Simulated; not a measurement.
**EuGa2Sb2: parallel and opposed starts**

Does EuGa2Sb2 prefer parallel or opposed moments?

Program: an electronic-structure code. Level of theory: PBEsol with U = 6 eV on Eu f; plane-wave spin-polarised DFT, collinear, default PAW files, self-consistent single point. Results are calculated unless marked as measured.

## (1) The structure

It takes space group Pnma (No. 62, orthorhombic). The conventional cell has a = 18.259 Å, b = 4.348 Å, c = 6.716 Å, α = 90.00°, β = 90.00°, γ = 90.00°. Eu has 5 Ga at 3.21 to 3.48 Å and 6 Sb at 3.39 to 3.48 Å nearest. Nearest to Ga lie 1 Ga at 2.51 Å and 3 Sb at 2.69 to 2.70 Å and 3 Eu at 3.45 to 3.48 Å. Nearest to Ga lie 1 Ga at 2.51 Å and 3 Sb at 2.69 to 2.88 Å and 2 Eu at 3.21 Å. Sb has 3 Ga at 2.69 to 2.70 Å and 3 Eu at 3.39 to 3.45 Å nearest. Nearest to Sb lie 3 Ga at 2.69 to 2.88 Å and 3 Eu at 3.44 to 3.48 Å. Farther neighbours are not listed.

## (2) Order 1, typed as ferro ++++

A self-consistent run from these starting moments shows which magnetic state they lead to.

All moments start parallel, the simplest order.

Contents of input.yaml:

```yaml
crystal:
  lattice:
    - [18.25863421, 0.0, 0.0]
    - [0.0, 4.34833245, 0.0]
    - [0.0, 0.0, 6.71559364]
  atoms:
    - { symbol: Eu, position: [0.384213, 0.75, 0.73182108], spin: 7.0 }
    - { symbol: Eu, position: [0.884213, 0.75, 0.76817892], spin: 7.0 }
    - { symbol: Eu, position: [0.615787, 0.25, 0.26817892], spin: 7.0 }
    - { symbol: Eu, position: [0.115787, 0.25, 0.23182108], spin: 7.0 }
    - { symbol: Ga, position: [0.2079611, 0.75, 0.54840402] }
    - { symbol: Ga, position: [0.7079611, 0.75, 0.95159598] }
    - { symbol: Ga, position: [0.7920389, 0.25, 0.45159598] }
    - { symbol: Ga, position: [0.2920389, 0.25, 0.04840402] }
    - { symbol: Ga, position: [0.5707278, 0.75, 0.9390565] }
    - { symbol: Ga, position: [0.0707278, 0.75, 0.5609435] }
    - { symbol: Ga, position: [0.4292722, 0.25, 0.0609435] }
    - { symbol: Ga, position: [0.9292722, 0.25, 0.4390565] }
    - { symbol: Sb, position: [0.21277926, 0.75, 0.94813033] }
    - { symbol: Sb, position: [0.71277926, 0.75, 0.55186967] }
    - { symbol: Sb, position: [0.78722074, 0.25, 0.05186967] }
    - { symbol: Sb, position: [0.28722074, 0.25, 0.44813033] }
    - { symbol: Sb, position: [0.4698511, 0.75, 0.26854314] }
    - { symbol: Sb, position: [0.9698511, 0.75, 0.23145686] }
    - { symbol: Sb, position: [0.5301489, 0.25, 0.73145686] }
    - { symbol: Sb, position: [0.0301489, 0.25, 0.76854314] }
magnetization:
  spin_polarized: true
kpoints:
  mp_grid: { grid: [2, 8, 6] }
hamiltonian:
  xc: pbesol
  hubbard:
    sites: [{ species: Eu, l: f, u_eff: 6.0 }]
    projectors: ortho-atomic
scf:
  occupations: { method: fermi_dirac, width: 0.1 }
  lower_state_search: "off"
checkpoint:
  write: ground.run
  compress: false
  write_wavefunctions: false
  write_every: 100000
```

Command:

```console
dft run input.yaml --threads 32 --pin off --max-ram 143360MiB --backend cuda --events-out ev --progress --plain --runs-dir out
```

Numbers of over 12 decimals in the logs are rounded to 6 here.

What it wrote:

```text
Engine: dft, aarch64-unknown-linux-gnu
Pseudopotentials: kind: paw
Pseudopotential: Eu, paw, valence charge 17, recommended cutoff 420 eV (normal), Eu.paw
Pseudopotential: Ga, paw, valence charge 13, recommended cutoff 420 eV (normal), Ga.paw
Pseudopotential: Sb, paw, valence charge 15, recommended cutoff 420 eV (normal), Sb.paw
Functional definition: PBEsol
  exchange = pbesol_x
  correlation = pbesol_c
concurrent solve slots: 28 of 32 are kept, ahead of what memory takes: no pass of the eigensolver takes more rounds on 28
device memory: the entry about to start is reckoned to put 31.4 GiB on a device that reports 182.5 GiB free
GPU FFT provider: cuFFT
GPU libraries: cuBLAS 13.8.1, cuFFT 12.4.0, cuSOLVER 12.3.2
GPU matrix products: emulated (plane waves: as basis.precision tells), large ones in fixed point in workspaces of 1.00 GiB
Crystal: 20 atoms, lattice volume = 533.182 Å³
Basis set: ecut = 420 eV, 10485 PW (Γ)
Bands: 192, of which v1, the nominal top of the filled ones, is band 146 counted from 1 (145 counted from 0)
Symmetry: 8 space group operations
Space group: Pnma (ITA 62), of the structure as read, at distance tolerance 8.1e-5 Å
Magnetic group: BNS 62.441 (UNI 539), of the structure as read, at distance tolerance 8.1e-5 Å
k-points: 40 of 96
Non-local potential: Eu, projectors of the file, l = 0: 3, l = 1: 2, l = 2: 2, l = 3: 3
Non-local potential: Ga, projectors of the file, l = 0: 2, l = 1: 2, l = 2: 3, l = 3: 1
Non-local potential: Sb, projectors of the file, l = 0: 2, l = 1: 2, l = 2: 2, l = 3: 2
PAW form: soft (Blöchl's): semilocal exchange-correlation on the pseudo side does not see the compensation charge
PAW frozen core: Eu, regenerated for the run's functional, and the local potential with it (the file was generated under x = pbe(κ = 0.804, μ = 0.219515), c = pbe(β = 0.066725))
PAW frozen core: Ga, regenerated for the run's functional, and the local potential with it (the file was generated under x = pbe(κ = 0.804, μ = 0.219515), c = pbe(β = 0.066725))
PAW frozen core: Sb, regenerated for the run's functional, and the local potential with it (the file was generated under x = pbe(κ = 0.804, μ = 0.219515), c = pbe(β = 0.066725))
PAW one-centre angular grid: Eu, 590 points (default); XC on 64 Gauss nodes
PAW one-centre angular grid: Ga, 590 points (default); XC on 64 Gauss nodes
PAW one-centre angular grid: Sb, 590 points (default); XC on 64 Gauss nodes
Initial density: superposition of atomic densities (chi_scale 0.1, normalization cell)
Starting moments: Σ|m| = 28 μB on 4 of 20 sites
Initial wavefunctions: pseudopotential atomic-orbital guess
GPU buffer pool allocated for 168750 grid points (all kernels)
GPU transforms: local potential and band sums: pruned to the plane-wave sphere, on 125×30×45
Functional: x = pbesol(κ = 0.804, μ = 0.123457), c = pbesol(β = 0.046)
SCF iter   1: F=—  HF=-115870.999106 eV  |F-HF|=—  |Δ(HF+E_count)|=         —  Δρ=1.80e-1 (↑1.80e-1 ↓1.34e-1)  dr2=1.47e1  dr2_m=1.20e2  M=28.380 μB ∫|m|=30.360 μB  β_m=1.00  ethr=3.10e-3  ⟨swp⟩=6.1  Hψ=59280  notcnv=0
preconditioner: auto → Kerker (q_TF=auto, 2.468 Å⁻¹)  [metal: Δε(μ)=0.012 eV  Ē_g=13.241 eV  σ=0.100 eV  W_gap=0.03  n_scr=144 (ndim 8)  ℏωp=23.0 eV  f_vac=0.000  D(μ)=2.40/eV (n_scr^D=4)]
spin=Collinear: Kerker preconditioning applied to the charge; magnetization (m = ρ↑ − ρ↓) channel mixes plain (no charge-response kernel on spin).
SCF iter   2: F=—  HF=-115843.169983 eV  |F-HF|=—  |Δ(HF+E_count)|=    2.78e1  Δρ=3.39e-2 (↑3.39e-2 ↓1.50e-2)  dr2=4.80e0  dr2_m=2.37e0  M=28.081 μB ∫|m|=29.470 μB  β_m=1.00  ethr=3.10e-3  ⟨swp⟩=3.0  Hψ=38895  notcnv=0  defer=1405
SCF iter   3: F=—  HF=-115854.308372 eV  |F-HF|=—  |Δ(HF+E_count)|=    1.11e1  Δρ=7.59e-3 (↑7.59e-3 ↓5.31e-3)  dr2=1.13e0  dr2_m=2.76e-2  M=28.031 μB ∫|m|=29.045 μB  β_m=1.00  ethr=1.64e-3  ⟨swp⟩=3.9  Hψ=29529  notcnv=0  defer=1503
SCF iter   4: F=—  HF=-115865.397749 eV  |F-HF|=—  |Δ(HF+E_count)|=    1.11e1  Δρ=6.13e-3 (↑6.13e-3 ↓2.19e-3)  dr2=1.87e-1  dr2_m=5.38e-2  M=28.008 μB ∫|m|=28.869 μB  β_m=0.30  ethr=3.87e-4  ⟨swp⟩=3.8  Hψ=31553  notcnv=0  defer=1577
SCF iter   5: F=—  HF=-115871.732886 eV  |F-HF|=—  |Δ(HF+E_count)|=    6.34e0  Δρ=3.41e-3 (↑1.53e-3 ↓3.41e-3)  dr2=7.28e-2  dr2_m=1.87e-2  M=28.019 μB ∫|m|=28.872 μB  β_m=1.00  ethr=6.41e-5  ⟨swp⟩=2.2  Hψ=28815  notcnv=0  defer=1579
SCF iter   6: F=—  HF=-115874.756595 eV  |F-HF|=—  |Δ(HF+E_count)|=    3.02e0  Δρ=3.81e-3 (↑3.81e-3 ↓1.29e-3)  dr2=4.85e-2  dr2_m=2.76e-2  M=28.003 μB ∫|m|=28.799 μB  β_m=0.30  ethr=2.49e-5  ⟨swp⟩=2.5  Hψ=29760  notcnv=0  defer=1611
SCF iter   7: F=—  HF=-115876.070335 eV  |F-HF|=—  |Δ(HF+E_count)|=    1.31e0  Δρ=1.59e-3 (↑1.08e-3 ↓1.59e-3)  dr2=7.11e-3  dr2_m=6.70e-3  M=28.012 μB ∫|m|=28.819 μB  β_m=1.00  ethr=1.66e-5  ⟨swp⟩=2.0  Hψ=27008  notcnv=0  defer=1611
SCF iter   8: F=—  HF=-115876.637012 eV  |F-HF|=—  |Δ(HF+E_count)|=   5.67e-1  Δρ=8.80e-4 (↑8.80e-4 ↓4.64e-4)  dr2=2.04e-3  dr2_m=2.01e-3  M=28.010 μB ∫|m|=28.813 μB  β_m=0.30  ethr=2.43e-6  ⟨swp⟩=2.0  Hψ=26625  notcnv=0  defer=1611
SCF iter   9: F=—  HF=-115876.878317 eV  |F-HF|=—  |Δ(HF+E_count)|=   2.41e-1  Δρ=5.59e-4 (↑4.05e-4 ↓5.59e-4)  dr2=6.31e-4  dr2_m=9.50e-4  M=28.012 μB ∫|m|=28.817 μB  β_m=1.00  ethr=6.98e-7  ⟨swp⟩=2.0  Hψ=26137  notcnv=0  defer=1611
SCF iter  10: F=—  HF=-115877.003106 eV  |F-HF|=—  |Δ(HF+E_count)|=   1.25e-1  Δρ=2.02e-4 (↑1.56e-4 ↓2.02e-4)  dr2=1.15e-4  dr2_m=1.40e-4  M=28.013 μB ∫|m|=28.817 μB  β_m=1.00  ethr=2.16e-7  ⟨swp⟩=3.0  Hψ=27375  notcnv=0  defer=1611
SCF iter  11: F=—  HF=-115877.061810 eV  |F-HF|=—  |Δ(HF+E_count)|=   5.87e-2  Δρ=1.26e-4 (↑5.89e-5 ↓1.26e-4)  dr2=1.44e-4  dr2_m=2.55e-5  M=28.013 μB ∫|m|=28.817 μB  β_m=0.30  ethr=3.95e-8  ⟨swp⟩=3.0  Hψ=28437  notcnv=0  defer=1611
Mixer restart at iter 11: flushing history
spin-set hold released at iteration 11 (site moments contracting): the magnetisation degrees of freedom join the quasi-Newton model from the next iteration; the mixer history was flushed
SCF iter  12: F=—  HF=-115877.089747 eV  |F-HF|=—  |Δ(HF+E_count)|=   2.79e-2  Δρ=1.62e-4 (↑8.49e-5 ↓1.62e-4)  dr2=1.05e-4  dr2_m=6.64e-5  M=28.013 μB ∫|m|=28.815 μB  β_m=0.65  ethr=3.95e-8  ⟨swp⟩=3.0  Hψ=26389  notcnv=0  defer=1611
SCF iter  13: F=—  HF=-115877.118041 eV  |F-HF|=—  |Δ(HF+E_count)|=   2.83e-2  Δρ=1.94e-4 (↑1.94e-4 ↓8.88e-5)  dr2=4.64e-5  dr2_m=9.69e-5  M=28.012 μB ∫|m|=28.809 μB  β_m=0.78  ethr=3.60e-8  ⟨swp⟩=3.1  Hψ=34803  notcnv=0  defer=1611
SCF iter  14: F=—  HF=-115877.119556 eV  |F-HF|=—  |Δ(HF+E_count)|=   1.52e-3  Δρ=3.41e-5 (↑3.41e-5 ↓3.01e-5)  dr2=1.96e-5  dr2_m=9.14e-7  M=28.012 μB ∫|m|=28.811 μB  β_m=0.71  ethr=1.59e-8  ⟨swp⟩=2.0  Hψ=25009  notcnv=0  defer=1611
SCF iter  15: F=—  HF=-115877.119544 eV  |F-HF|=—  |Δ(HF+E_count)|=   1.18e-5  Δρ=1.80e-5 (↑1.80e-5 ↓8.60e-6)  dr2=2.37e-6  dr2_m=7.62e-7  M=28.012 μB ∫|m|=28.810 μB  β_m=0.77  ethr=6.73e-9  ⟨swp⟩=2.0  Hψ=24956  notcnv=0  defer=1611
SCF iter  16: F=—  HF=-115877.119545 eV  |F-HF|=—  |Δ(HF+E_count)|=   3.10e-7  Δρ=5.15e-6 (↑5.15e-6 ↓3.95e-6)  dr2=9.80e-7  dr2_m=6.76e-8  M=28.012 μB ∫|m|=28.811 μB  β_m=0.88  ethr=8.13e-10  ⟨swp⟩=1.7  Hψ=16186  notcnv=0  defer=1611
SCF iter  17: F=—  HF=-115877.119545 eV  |F-HF|=—  |Δ(HF+E_count)|=   9.27e-9  Δρ=1.88e-6 (↑1.88e-6 ↓1.29e-6)  dr2=1.71e-7  dr2_m=5.38e-9  M=28.012 μB ∫|m|=28.811 μB  β_m=0.87  ethr=3.36e-10  ⟨swp⟩=2.0  Hψ=20859  notcnv=0  defer=1611
SCF iter  18: F=-115877.119545 eV  HF=-115877.119545 eV  |F-HF|=4.17e-8  |Δ(HF+E_count)|=   1.04e-8  Δρ=9.96e-7 (↑9.96e-7 ↓8.44e-7)  dr2=2.31e-8  dr2_m=3.88e-10  M=28.012 μB ∫|m|=28.811 μB  ethr=3.42e-11  ⟨swp⟩=16.5  Hψ=72496  notcnv=0
SCF 1 converged in 18 iterations: F = -115877.119545 eV  dr2 = 2.31e-8
  greatest PAW one-centre occupation: 1.000 electrons in one spin orbital (limit 2), on the Eu atom at site 3 (counted from 0), in its partial waves of l = 0
SCF converged after 18 iterations
Magnetization: 28.0122 μB (160.0061 up, 131.9939 down)
Absolute magnetization: 28.8120 μB (∫|ρ↑−ρ↓|, with the PAW one-centre terms)
Spin contamination: 0.1345 ħ² per cell (⟨S²⟩ above its minimum at these occupations)
Per-site moments (μB) at R_I (Å): [(6.927450, 1.323160), (6.927450, 1.323160), (6.927450, 1.323160), (6.927450, 1.323160), (-0.00702866, 1.034182), (-0.00702866, 1.034182), (-0.00702866, 1.034182), (-0.00702866, 1.034182), (-0.00732805, 1.034182), (-0.00732805, 1.034182), (-0.00732805, 1.034182), (-0.00732805, 1.034182), (-0.019413, 1.107909), (-0.019413, 1.107909), (-0.019413, 1.107909), (-0.019413, 1.107909), (-0.019977, 1.108361), (-0.019977, 1.108361), (-0.019977, 1.108361), (-0.019977, 1.108361)]
Free energy (F): -115877.119545 eV
Harris-Foulkes:  -115877.119545 eV  (|F-HF|=4.17e-8)
Internal energy: -115877.058727 eV  (E = F + TS)
E sigma→0 (E₀):  -115877.089136 eV
Entropy (-TS):   -0.060818 eV (-3.041 meV/atom)
Fermi energy:    9.905157 eV
--- Per-component energies (eV) ---
  E_band       = -1757.523782
  E_kinetic    = 3987.977963
  E_local      = -36877.386165  (includes V_loc(G=0)·N_el)
  E_nonlocal   = 8251.577938
  E_hartree    = 16580.777287
  E_xc         = -2350.860627
  E_vxc        = -2046.168479  (∫ρ·V_xc dr)
  E_hubbard    = 0.633738  (on-site DFT+U / exact-exchange correction)
  E_vhub       = -82.299455  (the Hubbard potential's part of the band-sum identity)
  E_paw        = -76754.329357  (= ΣΔE_a)
  E_vpaw       = -8152.791963  (= ΣTr[D̂ρ^β])
  E_aug_tail   = -0.000989  (compensation charges beyond the density's cutoff)
  E_ewald      = -28727.354518
  E_core_change = 11.906003  (= ΣΔE_core)
  E_smearing   = -0.060818  (= −TS)
  E_closure    = -0.000000  (closes the sum)
  Σ components = -115877.119545   (vs F -115877.119545, Δ=0.00e0)
Occupation matrices written to <dir>
```

Wall time 5.7 s (1 × NVIDIA GB200 with 32 threads of Arm Neoverse V2, shared host); peak memory 2.7 GiB.

Site moment by atom:

| atom | site moment (μB) |
| --- | --- |
| Eu1 | 6.93 |
| Eu2 | 6.93 |
| Eu3 | 6.93 |
| Eu4 | 6.93 |
| Ga5 | -0.01 |
| Ga6 | -0.01 |
| Ga7 | -0.01 |
| Ga8 | -0.01 |
| Ga9 | -0.01 |
| Ga10 | -0.01 |
| Ga11 | -0.01 |
| Ga12 | -0.01 |
| Sb13 | -0.02 |
| Sb14 | -0.02 |
| Sb15 | -0.02 |
| Sb16 | -0.02 |
| Sb17 | -0.02 |
| Sb18 | -0.02 |
| Sb19 | -0.02 |
| Sb20 | -0.02 |

The run ends ferromagnetic, with moments up to 6.93 μB.

## (3) Start 2: antiferro q=(0,1/2,0) +−+−+−+−

Wavevectors q are in fractions of the reciprocal vectors of the first cell as typed.

Opposed moments come next; the k mesh has the same density, so that energies compare.

The cell is doubled to 40 atoms to hold this order.

Contents of input.yaml:

```yaml
crystal:
  lattice:
    - [18.25863421, 0.0, 0.0]
    - [0.0, 8.6966649, 0.0]
    - [0.0, 0.0, 6.71559364]
  atoms:
    - { symbol: Eu, position: [0.384213, 0.375, 0.73182108], spin: 7.0 }
    - { symbol: Eu, position: [0.384213, 0.875, 0.73182108], spin: -7.0 }
    - { symbol: Eu, position: [0.884213, 0.375, 0.76817892], spin: 7.0 }
    - { symbol: Eu, position: [0.884213, 0.875, 0.76817892], spin: -7.0 }
    - { symbol: Eu, position: [0.615787, 0.125, 0.26817892], spin: 7.0 }
    - { symbol: Eu, position: [0.615787, 0.625, 0.26817892], spin: -7.0 }
    - { symbol: Eu, position: [0.115787, 0.125, 0.23182108], spin: 7.0 }
    - { symbol: Eu, position: [0.115787, 0.625, 0.23182108], spin: -7.0 }
    - { symbol: Ga, position: [0.2079611, 0.375, 0.54840402] }
    - { symbol: Ga, position: [0.2079611, 0.875, 0.54840402] }
    - { symbol: Ga, position: [0.7079611, 0.375, 0.95159598] }
    - { symbol: Ga, position: [0.7079611, 0.875, 0.95159598] }
    - { symbol: Ga, position: [0.7920389, 0.125, 0.45159598] }
    - { symbol: Ga, position: [0.7920389, 0.625, 0.45159598] }
    - { symbol: Ga, position: [0.2920389, 0.125, 0.04840402] }
    - { symbol: Ga, position: [0.2920389, 0.625, 0.04840402] }
    - { symbol: Ga, position: [0.5707278, 0.375, 0.9390565] }
    - { symbol: Ga, position: [0.5707278, 0.875, 0.9390565] }
    - { symbol: Ga, position: [0.0707278, 0.375, 0.5609435] }
    - { symbol: Ga, position: [0.0707278, 0.875, 0.5609435] }
    - { symbol: Ga, position: [0.4292722, 0.125, 0.0609435] }
    - { symbol: Ga, position: [0.4292722, 0.625, 0.0609435] }
    - { symbol: Ga, position: [0.9292722, 0.125, 0.4390565] }
    - { symbol: Ga, position: [0.9292722, 0.625, 0.4390565] }
    - { symbol: Sb, position: [0.21277926, 0.375, 0.94813033] }
    - { symbol: Sb, position: [0.21277926, 0.875, 0.94813033] }
    - { symbol: Sb, position: [0.71277926, 0.375, 0.55186967] }
    - { symbol: Sb, position: [0.71277926, 0.875, 0.55186967] }
    - { symbol: Sb, position: [0.78722074, 0.125, 0.05186967] }
    - { symbol: Sb, position: [0.78722074, 0.625, 0.05186967] }
    - { symbol: Sb, position: [0.28722074, 0.125, 0.44813033] }
    - { symbol: Sb, position: [0.28722074, 0.625, 0.44813033] }
    - { symbol: Sb, position: [0.4698511, 0.375, 0.26854314] }
    - { symbol: Sb, position: [0.4698511, 0.875, 0.26854314] }
    - { symbol: Sb, position: [0.9698511, 0.375, 0.23145686] }
    - { symbol: Sb, position: [0.9698511, 0.875, 0.23145686] }
    - { symbol: Sb, position: [0.5301489, 0.125, 0.73145686] }
    - { symbol: Sb, position: [0.5301489, 0.625, 0.73145686] }
    - { symbol: Sb, position: [0.0301489, 0.125, 0.76854314] }
    - { symbol: Sb, position: [0.0301489, 0.625, 0.76854314] }
magnetization:
  spin_polarized: true
kpoints:
  mp_grid: { grid: [2, 4, 6] }
hamiltonian:
  xc: pbesol
  hubbard:
    sites: [{ species: Eu, l: f, u_eff: 6.0 }]
    projectors: ortho-atomic
scf:
  occupations: { method: fermi_dirac, width: 0.1 }
  lower_state_search: "off"
checkpoint:
  write: ground.run
  compress: false
  write_wavefunctions: false
  write_every: 100000
```

What it wrote:

```text
[...]
GPU FFT provider: cuFFT
GPU libraries: cuBLAS 13.8.1, cuFFT 12.4.0, cuSOLVER 12.3.2
[...]
Crystal: 40 atoms, lattice volume = 1066.364 Å³
Basis set: ecut = 420 eV, 20899 PW (Γ)
Bands: 384, of which v1, the nominal top of the filled ones, is band 292 counted from 1 (291 counted from 0)
Symmetry: 4 space group operations
[...]
k-points: 24 of 48
[...]
Starting moments: Σ|m| = 56 μB on 8 of 40 sites
Starting magnetic order: antiferromagnet; a translation exchanges its spin sublattices: spin-degenerate at every k-point
[...]
GPU buffer pool allocated for 337500 grid points (all kernels)
[...]
the translation (0, 0.5, 0) carries every atom to within crystal.symmetry.tolerance of an atom of its element with the starting moment reversed, but both spin channels are solved: the dense algebra is the device's
SCF iter   1: F=—  HF=-231742.384660 eV  |F-HF|=—  |Δ(HF+E_count)|=         —  Δρ=1.59e-1 (↑1.59e-1 ↓1.59e-1)  dr2=2.97e1  dr2_m=2.39e2  M=0.000 μB ∫|m|=60.196 μB  β_m=1.00  ethr=3.10e-3  ⟨swp⟩=6.0  Hψ=75498  notcnv=0  defer=19
[...]
SCF iter  10: F=—  HF=-231754.000342 eV  |F-HF|=—  |Δ(HF+E_count)|=   2.49e-1  Δρ=1.73e-4 (↑1.73e-4 ↓1.73e-4)  dr2=2.96e-4  dr2_m=2.40e-4  M=-0.000 μB ∫|m|=57.347 μB  β_m=0.30  ethr=1.73e-7  ⟨swp⟩=3.0  Hψ=36418  notcnv=0  defer=2610
[...]
spin-set hold released at iteration 10 (settled: charge residual and site-moment steps within their bounds): the magnetisation degrees of freedom join the quasi-Newton model from the next iteration; the mixer history was flushed
SCF iter  11: F=—  HF=-231754.114287 eV  |F-HF|=—  |Δ(HF+E_count)|=   1.14e-1  Δρ=2.03e-4 (↑2.03e-4 ↓2.03e-4)  dr2=4.81e-4  dr2_m=3.08e-4  M=0.000 μB ∫|m|=57.344 μB  β_m=0.65  ethr=5.06e-8  ⟨swp⟩=3.0  Hψ=35556  notcnv=0  defer=2610
[...]
SCF iter  18: F=-231754.232238 eV  HF=-231754.232238 eV  |F-HF|=8.47e-9  |Δ(HF+E_count)|=   4.68e-8  Δρ=4.19e-7 (↑4.16e-7 ↓4.19e-7)  dr2=1.91e-8  dr2_m=2.99e-10  M=0.000 μB ∫|m|=57.333 μB  ethr=1.71e-11  ⟨swp⟩=3.0  Hψ=45972  notcnv=0
SCF 1 converged in 18 iterations: F = -231754.232238 eV  dr2 = 1.91e-8
[...]
SCF converged after 18 iterations
Magnetization: 0.0000 μB (292.0000 up, 292.0000 down)
Absolute magnetization: 57.3476 μB (∫|ρ↑−ρ↓|, with the PAW one-centre terms)
[...]
Per-site moments (μB) at R_I (Å): [(6.930912, 1.323160), (-6.930912, 1.323160), (6.930912, 1.323160), (-6.930912, 1.323160), (6.930912, 1.323160), (-6.930912, 1.323160), (6.930912, 1.323160), (-6.930912, 1.323160), (0.00196884, 1.034182), (-0.00196884, 1.034182), (0.00196884, 1.034182), (-0.00196884, 1.034182), (0.00196884, 1.034182), (-0.00196884, 1.034182), (0.00196884, 1.034182), (-0.00196884, 1.034182), (0.000635 [...]
Free energy (F): -231754.232238 eV
[...]
Internal energy: -231754.110161 eV  (E = F + TS)
E sigma→0 (E₀):  -231754.171199 eV
Entropy (-TS):   -0.122078 eV (-3.052 meV/atom)
Fermi energy:    9.906546 eV
[...]
Occupation matrices written to <dir>
```

It took 8.7 s on 1 × NVIDIA GB200 with 32 threads; peak memory 5 GiB; 2 min of CPU time.

Site moment by element, in μB:

| element | atoms | mean | spread (r.m.s.) | least | largest |
| --- | --- | --- | --- | --- | --- |
| Eu | 8 | 0.00 | 6.93 | -6.93 | 6.93 |
| Ga | 16 | 0.00 | 0.00 | 0.00 | 0.00 |
| Sb | 16 | 0.00 | 0.00 | 0.00 | 0.00 |

The atoms farthest from the mean of their element:

| atom | x, y, z (Å) | site moment (μB) |
| --- | --- | --- |
| Eu1 | 7.02, 3.26, 4.91 | 6.93 |
| Eu2 | 7.02, 7.61, 4.91 | -6.93 |
| Eu3 | 16.14, 3.26, 5.16 | 6.93 |
| Eu4 | 16.14, 7.61, 5.16 | -6.93 |
| Eu5 | 11.24, 1.09, 1.80 | 6.93 |
| Eu6 | 11.24, 5.44, 1.80 | -6.93 |
| Eu7 | 2.11, 1.09, 1.56 | 6.93 |
| Eu8 | 2.11, 5.44, 1.56 | -6.93 |

The run ends antiferromagnetic, with moments up to 6.93 μB, 0.171 meV an atom above the first run in free energy.

[end of part 1 of 2]

[Logs and program files are shortened in this print: banners, set-up blocks, solver, clock and traceback lines can be left out without a mark of their own.]

[Logs are printed without paths, hosts, clocks, repeated set-up lines and the standing remarks that a program may print on its own settings, such as how far it seeks lower states.]

[Hosts, paths, dates, database ids (printed as entryN), source tags and the programs' standing remarks are cut or masked in the printed files.]

[Where a cell is said to come from a database of computed structures, the database is the Materials Project.]
